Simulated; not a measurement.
# Charge state 0 of V_B in MgB2C2 (Pnnm)

How does the lattice of MgB2C2 (Pnnm) respond to V_B at charge 0, and which states lie at the filling edge? The model is a cell of 80 host atoms with 1 B taken out.

Method: plane-wave PAW DFT, PBEsol; relaxation and single points of a defect supercell.

### Step 1. The structure

The cell holds 79 atoms: 16 Mg, 31 B and 32 C. Cell: a = 8.529 Å, b = 8.529 Å, c = 11.064 Å, α = 90.0°, β = 90.0°, γ = 65.6°. It derives from MgB2C2 (space group Pnnm). Nearest the centre at fractional (0.423, 0.807, 0.500): C58 at 1.57 Å, C34 at 1.59 Å, C53 at 1.59 Å, Mg44 at 2.42 Å, Mg22 at 2.44 Å, Mg42 at 2.44 Å, B48 at 2.71 Å, B28 at 2.71 Å.

Structure file:

```xyz
79
Lattice="4.6170 7.1710 0.0000 -4.6170 7.1710 0.0000 0.0000 0.0000 11.0636" Properties=species:S:1:pos:R:3 pbc="T T T"
Mg   -2.3085    3.5855    1.3829
Mg    2.3085    3.5855    1.3829
Mg    0.0000    0.0000    0.0000
Mg    0.0000    7.1710    0.0000
B    -0.5350    5.2320    1.3829
B    -0.5350   12.4030    1.3829
B     0.5350    1.9390    1.3829
B     0.5350    9.1100    1.3829
B    -1.7735    8.8175    0.0000
B     2.8435    8.8175    0.0000
B    -2.8435    5.5245    0.0000
B     1.7735    5.5245    0.0000
C    -0.9958    1.5835    1.3829
C    -0.9958    8.7545    1.3829
C     0.9958    5.5875    1.3829
C     0.9958   12.7585    1.3829
C    -1.3128    5.1690    0.0000
C     3.3043    5.1690    0.0000
C    -3.3043    9.1730    0.0000
C     1.3128    9.1730    0.0000
Mg   -2.3085    3.5855    4.1488
Mg    2.3085    3.5855    4.1488
Mg    0.0000    0.0000    2.7659
Mg    0.0000    7.1710    2.7659
B    -0.5350    5.2320    4.1488
B    -0.5350   12.4030    4.1488
B     0.5350    1.9390    4.1488
B     0.5350    9.1100    4.1488
B    -1.7735    8.8175    2.7659
B     2.8435    8.8175    2.7659
B    -2.8435    5.5245    2.7659
B     1.7735    5.5245    2.7659
C    -0.9958    1.5835    4.1488
C    -0.9958    8.7545    4.1488
C     0.9958    5.5875    4.1488
C     0.9958   12.7585    4.1488
C    -1.3128    5.1690    2.7659
C     3.3043    5.1690    2.7659
C    -3.3043    9.1730    2.7659
C     1.3128    9.1730    2.7659
Mg   -2.3085    3.5855    6.9147
Mg    2.3085    3.5855    6.9147
Mg    0.0000    0.0000    5.5318
Mg    0.0000    7.1710    5.5318
B    -0.5350    5.2320    6.9147
B    -0.5350   12.4030    6.9147
B     0.5350    1.9390    6.9147
B     0.5350    9.1100    6.9147
B     2.8435    8.8175    5.5318
B    -2.8435    5.5245    5.5318
B     1.7735    5.5245    5.5318
C    -0.9958    1.5835    6.9147
C    -0.9958    8.7545    6.9147
C     0.9958    5.5875    6.9147
C     0.9958   12.7585    6.9147
C    -1.3128    5.1690    5.5318
C     3.3043    5.1690    5.5318
C    -3.3043    9.1730    5.5318
C     1.3128    9.1730    5.5318
Mg   -2.3085    3.5855    9.6806
Mg    2.3085    3.5855    9.6806
Mg    0.0000    0.0000    8.2977
Mg    0.0000    7.1710    8.2977
B    -0.5350    5.2320    9.6806
B    -0.5350   12.4030    9.6806
B     0.5350    1.9390    9.6806
B     0.5350    9.1100    9.6806
B    -1.7735    8.8175    8.2977
B     2.8435    8.8175    8.2977
B    -2.8435    5.5245    8.2977
B     1.7735    5.5245    8.2977
C    -0.9958    1.5835    9.6806
C    -0.9958    8.7545    9.6806
C     0.9958    5.5875    9.6806
C     0.9958   12.7585    9.6806
C    -1.3128    5.1690    8.2977
C     3.3043    5.1690    8.2977
C    -3.3043    9.1730    8.2977
C     1.3128    9.1730    8.2977
```

The host's dielectric constants go in as inputs: (10.49, 6.47, 9.37) for the electrons alone, (15.98, 10.31, 13.23) with the ions, computed on the host (DFPT, PBEsol).

The cell's shortest repeat is 8.5 Å.

The run is spin-polarised, with the moment locked to 1 μB.

### Step 2. Relaxing the atoms, PBEsol

Random displacements of about 0.08 Å break the site symmetry at the start, so that the relaxation can reach a distorted minimum if there is one. Forces are taken at the zone centre alone. The electron count is odd, so at least one spin is unpaired; this run locks the moment at 1 μB.

q0_M1.relax/input.yaml reads:

```yaml
crystal:
  lattice:
    - [4.61704896, 7.1710112, 0.0]
    - [-4.61704896, 7.1710112, 0.0]
    - [0.0, 0.0, 2.76589616]
  atoms:
    - { symbol: Mg, position: [0.0, 0.5, 0.5] }
    - { symbol: Mg, position: [0.5, 0.0, 0.5] }
    - { symbol: Mg, position: [0.0, 0.0, 0.0] }
    - { symbol: Mg, position: [0.5, 0.5, 0.0] }
    - { symbol: B, position: [0.30686491, 0.42274145, 0.5] }
    - { symbol: B, position: [0.80686491, 0.92274145, 0.5] }
    - { symbol: B, position: [0.19313509, 0.07725855, 0.5] }
    - { symbol: B, position: [0.69313509, 0.57725855, 0.5] }
    - { symbol: B, position: [0.42274145, 0.80686491, 0.0] }
    - { symbol: B, position: [0.92274145, 0.30686491, 0.0] }
    - { symbol: B, position: [0.07725855, 0.69313509, 0.0] }
    - { symbol: B, position: [0.57725855, 0.19313509, 0.0] }
    - { symbol: C, position: [0.00257364, 0.21824658, 0.5] }
    - { symbol: C, position: [0.50257364, 0.71824658, 0.5] }
    - { symbol: C, position: [0.49742636, 0.28175342, 0.5] }
    - { symbol: C, position: [0.99742636, 0.78175342, 0.5] }
    - { symbol: C, position: [0.21824658, 0.50257364, 0.0] }
    - { symbol: C, position: [0.71824658, 0.00257364, 0.0] }
    - { symbol: C, position: [0.28175342, 0.99742636, 0.0] }
    - { symbol: C, position: [0.78175342, 0.49742636, 0.0] }
  supercell: [1, 1, 4]
  defects: [{ vacancy: 48 }]
basis:
  ecutwfc: 420
  xc_grid: 2
hamiltonian:
  xc: pbesol
kpoints:
  mp_grid: { grid: [1, 1, 1] }
magnetization:
  spin_polarized: true
  initial_magnetization: 1
  spin_locking: { lock_magnetization: hard }
scf:
  occupations: { method: fixed }
  max_iter: 60
output:
  forces: true
  charged_corrections:
    epsilon: [10.49, 6.47, 9.37]
    static_epsilon: [15.98, 10.31, 13.23]
relax:
  f_tol: 0.02
  max_steps: 80
  random_displacement: { amplitude: 0.08, seed: 3611 }
checkpoint:
  write: "../q0_M1.relax.run"
  compress: false
  write_wavefunctions: true
  write_every: 100000
```

Run with:

```console
$ dft run input.yaml --threads 4 --pin off --max-ram 6594MiB --backend cpu --events-out ev --progress --plain --runs-dir out
```

Numbers of over 12 decimals in the logs are rounded to 6 here.

The program printed:

```text
[... repeated set-up lines and file paths are left out, and long positions are rounded to six places ...]
Engine: dft, aarch64-unknown-linux-gnu
Pseudopotentials: kind: paw
Pseudopotential: Mg, paw, valence charge 10, recommended cutoff 420 eV (normal), Mg.paw
Pseudopotential: B, paw, valence charge 3, recommended cutoff 420 eV (normal), B.paw
Pseudopotential: C, paw, valence charge 4, recommended cutoff 420 eV (normal), C.paw
Functional definition: PBEsol
  exchange = pbesol_x
  correlation = pbesol_c
Crystal: 79 atoms, lattice volume = 732.606 Å³
Basis set: ecut = 420 eV, 14317 PW (Γ), exchange–correlation on 120×120×150 points (8 copies of the dense FFT grid, shifted against one another)
Bands: 270, of which v1, the nominal top of the filled ones, is band 191 counted from 1 (190 counted from 0)
Symmetry: 1 space group operations
k-points: 1
Non-local potential: Mg, projectors of the file, l = 0: 3, l = 1: 2, l = 2: 1
Non-local potential: B, projectors of the file, l = 0: 2, l = 1: 2, l = 2: 1
Non-local potential: C, projectors of the file, l = 0: 2, l = 1: 2, l = 2: 1
PAW form: soft (Blöchl's): semilocal exchange-correlation on the pseudo side does not see the compensation charge
PAW frozen core: Mg, regenerated for the run's functional, and the local potential with it (the file was generated under x = pbe(κ = 0.804, μ = 0.219515), c = pbe(β = 0.066725))
PAW frozen core: B, regenerated for the run's functional, and the local potential with it (the file was generated under x = pbe(κ = 0.804, μ = 0.219515), c = pbe(β = 0.066725))
PAW frozen core: C, regenerated for the run's functional, and the local potential with it (the file was generated under x = pbe(κ = 0.804, μ = 0.219515), c = pbe(β = 0.066725))
PAW one-centre angular grid: Mg, 110 points (default); XC on 64 Gauss nodes
PAW one-centre angular grid: B, 110 points (default); XC on 64 Gauss nodes
PAW one-centre angular grid: C, 110 points (default); XC on 64 Gauss nodes
Initial density: superposition of atomic densities (chi_scale 0.1, normalization cell, long waves kept (reshape's long-wave potential 0.04 eV rms))
Starting moments: Σ|m| = 1 μB on 79 of 79 sites
Initial wavefunctions: pseudopotential atomic-orbital guess
Functional: x = pbesol(κ = 0.804, μ = 0.123457), c = pbesol(β = 0.046)
SCF iter   1: F=—  HF=-43256.522146 eV  |F-HF|=—  |Δ(HF+E_count)|=         —  Δρ=5.49e-2 (↑5.43e-2 ↓5.49e-2)  dr2=1.06e2  dr2_m=1.49e-1  M=1.000 μB ∫|m|=1.009 μB  β_m=0.30  ethr=3.10e-3  ⟨swp⟩=5.0  Hψ=1646  notcnv=0  defer=150
preconditioner: auto → Resta (q_TF=auto, 2.447 Å⁻¹)  ε∞=3.8  [insulator: Δε(μ)=0.447 eV  Ē_g=13.076 eV  n_scr=194 (ndim 8)  ℏωp=21.8 eV  f_vac=0.000  ε∞_Penn≈3.8]
spin=Collinear: Resta preconditioning applied to the charge; magnetization (m = ρ↑ − ρ↓) channel mixes plain (no charge-response kernel on spin).
SCF iter   2: F=—  HF=-43236.193023 eV  |F-HF|=—  |Δ(HF+E_count)|=    2.03e1  Δρ=3.53e-2 (↑3.48e-2 ↓3.53e-2)  dr2=4.30e1  dr2_m=7.25e-2  M=1.000 μB ∫|m|=1.024 μB  β_m=0.55  ethr=3.10e-3  ⟨swp⟩=2.0  Hψ=813  notcnv=0  defer=151
SCF iter   3: F=—  HF=-43221.763539 eV  |F-HF|=—  |Δ(HF+E_count)|=    1.44e1  Δρ=9.60e-3 (↑9.60e-3 ↓8.04e-3)  dr2=3.63e0  dr2_m=1.67e-2  M=1.000 μB ∫|m|=1.112 μB  β_m=0.58  ethr=3.10e-3  ⟨swp⟩=3.0  Hψ=666  notcnv=0  defer=153
SCF iter   4: F=—  HF=-43221.208921 eV  |F-HF|=—  |Δ(HF+E_count)|=   5.55e-1  Δρ=5.62e-3 (↑5.62e-3 ↓3.98e-3)  dr2=1.33e0  dr2_m=1.01e-2  M=1.000 μB ∫|m|=1.128 μB  β_m=0.54  ethr=9.52e-4  ⟨swp⟩=3.0  Hψ=783  notcnv=0  defer=154
SCF iter   5: F=—  HF=-43221.053012 eV  |F-HF|=—  |Δ(HF+E_count)|=   1.56e-1  Δρ=1.54e-3 (↑1.54e-3 ↓1.46e-3)  dr2=8.71e-2  dr2_m=7.31e-4  M=1.000 μB ∫|m|=1.154 μB  β_m=0.73  ethr=3.49e-4  ⟨swp⟩=3.0  Hψ=502  notcnv=0  defer=155
SCF iter   6: F=—  HF=-43221.061678 eV  |F-HF|=—  |Δ(HF+E_count)|=   8.67e-3  Δρ=9.20e-4 (↑7.55e-4 ↓9.20e-4)  dr2=4.88e-2  dr2_m=1.54e-4  M=1.000 μB ∫|m|=1.179 μB  β_m=0.63  ethr=2.29e-5  ⟨swp⟩=3.0  Hψ=630  notcnv=0  defer=155
SCF iter   7: F=—  HF=-43221.056966 eV  |F-HF|=—  |Δ(HF+E_count)|=   4.71e-3  Δρ=2.58e-4 (↑2.58e-4 ↓2.40e-4)  dr2=2.02e-3  dr2_m=3.55e-5  M=1.000 μB ∫|m|=1.183 μB  β_m=0.72  ethr=1.28e-5  ⟨swp⟩=2.5  Hψ=594  notcnv=0  defer=155
SCF iter   8: F=—  HF=-43221.057903 eV  |F-HF|=—  |Δ(HF+E_count)|=   9.37e-4  Δρ=1.12e-4 (↑1.12e-4 ↓1.05e-4)  dr2=4.45e-4  dr2_m=9.54e-6  M=1.000 μB ∫|m|=1.185 μB  β_m=0.77  ethr=5.29e-7  ⟨swp⟩=2.0  Hψ=761  notcnv=0  defer=155
SCF iter   9: F=—  HF=-43221.058045 eV  |F-HF|=—  |Δ(HF+E_count)|=   1.41e-4  Δρ=5.92e-5 (↑5.92e-5 ↓5.18e-5)  dr2=1.46e-4  dr2_m=3.86e-6  M=1.000 μB ∫|m|=1.186 μB  β_m=0.72  ethr=1.17e-7  ⟨swp⟩=2.5  Hψ=624  notcnv=0  defer=155
SCF iter  10: F=—  HF=-43221.058049 eV  |F-HF|=—  |Δ(HF+E_count)|=   4.79e-6  Δρ=2.67e-5 (↑2.67e-5 ↓1.98e-5)  dr2=1.54e-5  dr2_m=1.60e-6  M=1.000 μB ∫|m|=1.186 μB  β_m=0.70  ethr=3.83e-8  ⟨swp⟩=2.0  Hψ=612  notcnv=0  defer=155
SCF iter  11: F=—  HF=-43221.058052 eV  |F-HF|=—  |Δ(HF+E_count)|=   2.47e-6  Δρ=1.37e-5 (↑1.37e-5 ↓9.60e-6)  dr2=1.60e-6  dr2_m=6.90e-7  M=1.000 μB ∫|m|=1.186 μB  β_m=0.79  ethr=2.62e-9  ⟨swp⟩=3.5  Hψ=1169  notcnv=0
SCF iter  12: F=—  HF=-43221.058053 eV  |F-HF|=—  |Δ(HF+E_count)|=   1.37e-6  Δρ=7.32e-6 (↑7.32e-6 ↓5.10e-6)  dr2=3.40e-7  dr2_m=2.13e-7  M=1.000 μB ∫|m|=1.187 μB  β_m=0.90  ethr=4.20e-10  ⟨swp⟩=3.0  Hψ=1015  notcnv=0
SCF iter  13: F=-43221.058054 eV  HF=-43221.058054 eV  |F-HF|=1.67e-8  |Δ(HF+E_count)|=   3.64e-7  Δρ=2.97e-6 (↑2.97e-6 ↓2.26e-6)  dr2=6.99e-8  dr2_m=3.55e-8  M=1.000 μB ∫|m|=1.187 μB  ethr=8.92e-11  ⟨swp⟩=3.0  Hψ=883  notcnv=0
SCF 1 converged in 13 iterations: F = -43221.058054 eV  dr2 = 6.99e-8
  greatest PAW one-centre occupation: 1.000 electrons in one spin orbital (limit 2), on the Mg atom at site 3 (counted from 0), in its partial waves of l = 0
relax step   1: F+E_penalty+E_count = -43221.05805360 eV  Δ(F+E_penalty+E_count) = +0.000e0 eV  max|allowed force component| = 5.117e0 eV/Å  Δτ_max = 0.0000 Å  (13 SCF iters, dr2 threshold 1.00e-5 eV, accepted)
[... the SCF cycles and remarks between the steps are left out from here to the last step ...]
relax step   2: F+E_penalty+E_count = -43225.89666508 eV  Δ(F+E_penalty+E_count) = -4.839e0 eV  max|allowed force component| = 2.407e0 eV/Å  Δτ_max = 0.1845 Å  (10 SCF iters, dr2 threshold 1.00e-4 eV, accepted)
relax step   3: F+E_penalty+E_count = -43227.25304539 eV  Δ(F+E_penalty+E_count) = -1.356e0 eV  max|allowed force component| = 5.388e-1 eV/Å  Δτ_max = 0.1786 Å  (10 SCF iters, dr2 threshold 1.00e-4 eV, accepted)
relax step   4: F+E_penalty+E_count = -43227.14786674 eV  Δ(F+E_penalty+E_count) = +1.052e-1 eV  max|allowed force component| = 8.715e-1 eV/Å  Δτ_max = 0.1607 Å  (10 SCF iters, dr2 threshold 1.81e-5 eV, rejected (line search))
relax step   5: F+E_penalty+E_count = -43227.33531917 eV  Δ(F+E_penalty+E_count) = -8.227e-2 eV  max|allowed force component| = 1.334e-1 eV/Å  Δτ_max = 0.0803 Å  (13 SCF iters, accepted)
relax step   6: F+E_penalty+E_count = -43227.33259828 eV  Δ(F+E_penalty+E_count) = +2.721e-3 eV  max|allowed force component| = 2.043e-1 eV/Å  Δτ_max = 0.0968 Å  (11 SCF iters, dr2 threshold 1.11e-6 eV, rejected (line search))
relax step   7: F+E_penalty+E_count = -43227.33546024 eV  Δ(F+E_penalty+E_count) = -1.411e-4 eV  max|allowed force component| = 2.751e-1 eV/Å  Δτ_max = 0.0360 Å  (12 SCF iters, accepted)
relax step   8: F+E_penalty+E_count = -43227.34231157 eV  Δ(F+E_penalty+E_count) = -6.851e-3 eV  max|allowed force component| = 5.557e-2 eV/Å  Δτ_max = 0.0425 Å  (7 SCF iters, dr2 threshold 4.73e-6 eV, accepted)
relax step   9: F+E_penalty+E_count = -43227.34483708 eV  Δ(F+E_penalty+E_count) = -2.526e-3 eV  max|allowed force component| = 2.665e-2 eV/Å  Δτ_max = 0.0217 Å  (9 SCF iters, accepted)
SCF iter   1: F=—  HF=-43227.344897 eV  |F-HF|=—  |Δ(HF+E_count)|=         —  Δρ=1.27e-4 (↑1.23e-4 ↓1.27e-4)  dr2=4.25e-4  dr2_m=7.97e-7  M=1.000 μB ∫|m|=1.146 μB  β_m=0.30  ethr=1.07e-6  ⟨swp⟩=4.0  Hψ=929  notcnv=0  defer=155
SCF iter   2: F=—  HF=-43227.344832 eV  |F-HF|=—  |Δ(HF+E_count)|=   6.47e-5  Δρ=8.83e-5 (↑8.45e-5 ↓8.83e-5)  dr2=1.72e-4  dr2_m=3.32e-7  M=1.000 μB ∫|m|=1.146 μB  β_m=0.56  ethr=1.12e-7  ⟨swp⟩=1.0  Hψ=556  notcnv=0  defer=148
SCF iter   3: F=—  HF=-43227.344770 eV  |F-HF|=—  |Δ(HF+E_count)|=   6.29e-5  Δρ=3.05e-5 (↑3.05e-5 ↓2.42e-5)  dr2=3.46e-5  dr2_m=2.36e-7  M=1.000 μB ∫|m|=1.146 μB  β_m=0.52  ethr=4.52e-8  ⟨swp⟩=2.0  Hψ=717  notcnv=0  defer=148
SCF iter   4: F=—  HF=-43227.345013 eV  |F-HF|=—  |Δ(HF+E_count)|=   2.44e-4  Δρ=8.90e-6 (↑8.04e-6 ↓8.90e-6)  dr2=2.74e-6  dr2_m=8.33e-9  M=1.000 μB ∫|m|=1.146 μB  β_m=0.53  ethr=9.09e-9  ⟨swp⟩=2.0  Hψ=525  notcnv=0  defer=148
SCF iter   5: F=—  HF=-43227.345013 eV  |F-HF|=—  |Δ(HF+E_count)|=   1.34e-7  Δρ=3.98e-6 (↑3.98e-6 ↓3.27e-6)  dr2=3.25e-7  dr2_m=1.33e-8  M=1.000 μB ∫|m|=1.146 μB  β_m=0.61  ethr=7.19e-10  ⟨swp⟩=2.0  Hψ=711  notcnv=0  defer=148
iter 6 did not close the SCF: its close was put off for a magnetic moment that had not settled (scf_convergence_deferred on its scf_iter line)
SCF iter   6: F=-43227.345013 eV  HF=-43227.345013 eV  |F-HF|=2.22e-9  |Δ(HF+E_count)|=   4.04e-8  Δρ=1.35e-6 (↑1.28e-6 ↓1.35e-6)  dr2=3.52e-8  dr2_m=4.80e-9  M=1.000 μB ∫|m|=1.146 μB  β_m=0.70  ethr=2.62e-11  ⟨swp⟩=3.0  Hψ=1284  notcnv=0
iter 7 did not close the SCF: its close was put off for a magnetic moment that had not settled (scf_convergence_deferred on its scf_iter line)
SCF iter   7: F=-43227.345013 eV  HF=-43227.345013 eV  |F-HF|=1.74e-9  |Δ(HF+E_count)|=   1.23e-8  Δρ=7.59e-7 (↑7.59e-7 ↓5.65e-7)  dr2=7.08e-9  dr2_m=2.05e-9  M=1.000 μB ∫|m|=1.146 μB  β_m=0.75  ethr=9.23e-12  ⟨swp⟩=1.0  Hψ=1259  notcnv=0
iter 8 did not close the SCF: its close was put off for a magnetic moment that had not settled (scf_convergence_deferred on its scf_iter line)
SCF iter   8: F=-43227.345013 eV  HF=-43227.345013 eV  |F-HF|=8.73e-11  |Δ(HF+E_count)|=   3.11e-9  Δρ=4.56e-7 (↑4.56e-7 ↓3.33e-7)  dr2=1.46e-9  dr2_m=8.92e-10  M=1.000 μB ∫|m|=1.146 μB  β_m=0.88  ethr=1.86e-12  ⟨swp⟩=1.0  Hψ=1185  notcnv=0
SCF iter   9: F=-43227.345013 eV  HF=-43227.345013 eV  |F-HF|=1.38e-10  |Δ(HF+E_count)|=   1.76e-9  Δρ=2.21e-7 (↑2.21e-7 ↓1.69e-7)  dr2=4.04e-10  dr2_m=2.08e-10  M=1.000 μB ∫|m|=1.146 μB  ethr=1.00e-12  ⟨swp⟩=1.0  Hψ=1187  notcnv=0
SCF 10 converged in 9 iterations: F = -43227.345013 eV  dr2 = 4.04e-10
relax step  10: F+E_penalty+E_count = -43227.34501304 eV  Δ(F+E_penalty+E_count) = -1.760e-4 eV  max|allowed force component| = 6.554e-3 eV/Å  Δτ_max = 0.0046 Å  (9 SCF iters, accepted)
NSCF: frozen V_eff on 1 k-points
the band table was solved once a step of the walk had ended and its energy, with any forces and stress, was formed, with the checks that follow a solve (2524 applications of the Hamiltonian). They found nothing against the state; [...]
SCF converged after 9 iterations
Stability checked in part: among states of this total moment the steps that led to this state did not find it unstable. No probe was made; neither looks for a lower state of another moment (fixed_total_moment; see scf.lower_state_search)
Magnetization: 1.0000 μB (191.0000 up, 190.0000 down)
Absolute magnetization: 1.1504 μB (∫|ρ↑−ρ↓|, with the PAW one-centre terms)
Spin contamination: 0.0046 ħ² per cell (⟨S²⟩ above its minimum at these occupations)
Per-site moments (μB) at R_I (Å): [(0.000329082, 0.948903), (0.000474526, 0.948714), (0.00132254, 0.950857), [... 76 left out ...]
Free energy (F): -43227.345013 eV
Harris-Foulkes:  -43227.345013 eV  (|F-HF|=1.38e-10)
Internal energy: -43227.345013 eV  (E = F + TS)
E sigma→0 (E₀):  -43227.345013 eV
Fermi energy:    8.216830 (↑ 8.216830, ↓ 7.689241) eV
--- Per-component energies (eV) ---
  E_band       = -4916.493610
  E_kinetic    = 5636.392688
  E_local      = -30262.717340  (includes V_loc(G=0)·N_el)
  E_nonlocal   = 2760.815791
  E_hartree    = 10679.238846
  E_xc         = -3000.886324
  E_vxc        = -3706.515197  (∫ρ·V_xc dr)
  E_paw        = -9876.802676  (= ΣΔE_a)
  E_vpaw       = -702.947344  (= ΣTr[D̂ρ^β])
  E_aug_tail   = 0.000137  (compensation charges beyond the density's cutoff)
  E_ewald      = -19165.459188
  E_core_change = 2.073051  (= ΣΔE_core)
  E_smearing   = -0.000000  (= −TS)
  E_closure    = -0.000000  (closes the sum)
  Σ components = -43227.345013   (vs F -43227.345013, Δ=0.00e0)
--- Forces (eV/Å), atoms counted from 1 ---
  atom   1  Mg     0.00060550    -0.00109552     0.00028473
  atom   2  Mg     0.00028930     0.00067125     0.00081263
  [... 19 atoms left out ...]
  atom  22  Mg    -0.00537664     0.00343663    -0.00149938
  [... 4 atoms left out ...]
  atom  27  B     -0.00108621     0.00310953    -0.00268010
  atom  28  B      0.00655379     0.00072002    -0.00132153
  [... 5 atoms left out ...]
  atom  34  C     -0.00222942    -0.00394836    -0.00342619
  [... 7 atoms left out ...]
  atom  42  Mg    -0.00331616     0.00152727     0.00217852
  [... 1 atom left out ...]
  atom  44  Mg     0.00306233     0.00584007    -0.00047575
  [... 2 atoms left out ...]
  atom  47  B     -0.00159564     0.00436043     0.00374061
  atom  48  B      0.00503251     0.00185763     0.00264141
  [... 4 atoms left out ...]
  atom  53  C     -0.00568615    -0.00425604     0.00417093
  [... 4 atoms left out ...]
  atom  58  C      0.00418868    -0.00075419    -0.00126442
  [... 21 atoms left out ...]
  max |Σ_I F_I| component: 2.38e-6 eV/Å
--- Band table (eV) ---
  k-point 0 ↑: bands = ["-66.9481", "-66.8962", "-66.8944", "-66.8924", [... 262 left out ...] "17.2191", "17.2424", "17.2901", "17.4406"]
  k-point 0 ↓: bands = ["-66.9480", "-66.8961", "-66.8936", "-66.8923", [... 262 left out ...] "17.2337", "17.2523", "17.3093", "17.4529"]
--- Relaxed structure (10 steps of the walk, 8 accepted, 0 SCFs on fresh bases) ---
  F+E_penalty+E_count = -43227.34501304 eV   max|allowed force component| = 6.554e-3 eV/Å
  atoms:
    - { symbol: Mg, position: [0.001120, 0.500578, 0.125517] }
    - { symbol: Mg, position: [0.498608, 0.001273, 0.126740] }
    [... 19 atoms left out ...]
    - { symbol: Mg, position: [0.503323, -0.015074, 0.380561] }
    [... 4 atoms left out ...]
    - { symbol: B, position: [0.195321, 0.083167, 0.375755] }
    - { symbol: B, position: [0.695271, 0.580527, 0.376820] }
    [... 5 atoms left out ...]
    - { symbol: C, position: [0.511073, 0.708296, 0.363787] }
    [... 7 atoms left out ...]
    - { symbol: Mg, position: [0.503233, -0.014844, 0.620702] }
    [... 1 atom left out ...]
    - { symbol: Mg, position: [0.471832, 0.536318, 0.500626] }
    [... 2 atoms left out ...]
    - { symbol: B, position: [0.195294, 0.083160, 0.625476] }
    - { symbol: B, position: [0.695281, 0.580517, 0.624404] }
    [... 4 atoms left out ...]
    - { symbol: C, position: [0.511113, 0.708324, 0.637450] }
    [... 4 atoms left out ...]
    - { symbol: C, position: [0.281828, 1.034355, 0.500624] }
    [... 21 atoms left out ...]
```

The job ended after 1.7 min (4 threads of Arm Neoverse V2, shared host; peak memory 1.4 GiB; 6.6 min of CPU time).

(Continued in part 2 of 2.)

[Logs are printed without paths, hosts, clocks, repeated set-up lines and the standing remarks that a program may print on its own settings, such as how far it seeks lower states.]

[Hosts, paths, dates, database ids (printed as entryN), source tags and the programs' standing remarks are cut or masked in the printed files.]

[A defect's name tells the site on which it was built; relaxed atoms can leave that site.]

[For some hosts the program warned that the k-mesh of the response run may be too coarse for force constants and the static dielectric constant; such warnings are not shown here.]
